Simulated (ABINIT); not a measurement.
An input for ABINIT 10.8.3.22 (patched build) (NaHO (R3m)):

```
acell 3*1.0 Angstrom
rprim 
  1.905653384186 1.100229494321 2.540512334809
  -1.905653384186 1.100229494321 2.540512334809
  0.000000000000 -2.200458988704 2.540512334782
ntypat 3
znucl 11 1 8
natom 3
typat 1 2 3
xred 
  0.014030000000 0.014030000000 0.014030000000
  0.613306000000 0.613306000000 0.613306000000
  0.485869000000 0.485869000000 0.485869000000
pp_dirpath "pseudos"
pseudos "Na.upf, H.upf, O.upf"
ecut 38
ngkpt 4 4 4
nshiftk 1
shiftk 0 0 0
kptopt 1
chksymbreak 0
istwfk *1
occopt 1
irdwfk 1
optdriver 3
nband 41
ecuteps 2.6
inclvkb 2
awtr 1
symchi 1
gwcalctyp 1
nfreqre 0
nfreqim 8
gwrpacorr 1
indata_prefix "in"
outdata_prefix "out"
tmpdata_prefix "tmp"
```

```sh
abinit run.abi > log
```

Q: How long will it take on 1 MPI rank of Intel Xeon Platinum 8375C at 2.90GHz (Ice Lake), shared host, and how much memory?

It took 23 s; on shared hardware allow 12 s to 47 s. Peak host memory was 0.2 GiB.

[Paths, hosts, dates, memory and timing lines, banners, echoed tables and standing remarks are left out of the program output.]

[Logs are printed without paths, hosts, clocks, repeated set-up lines and the standing remarks that a program may print on its own settings, such as how far it seeks lower states.]

[Runs of the session that timed out or met a known fault of the program may be left out.]

[Hosts, paths, dates, database ids (printed as entryN), source tags and the programs' standing remarks are cut or masked in the printed files.]

[G0W0 gaps are taken among the corrected bands and points alone; a level outside them can change the order at an edge.]

[Where the unnamed code stands beside ABINIT at settings called matched, ABINIT's density can come from a denser mesh and the files from another edition; pairs whose starting gaps differed by over 0.03 eV were left out, so agreement reads better than it is.]
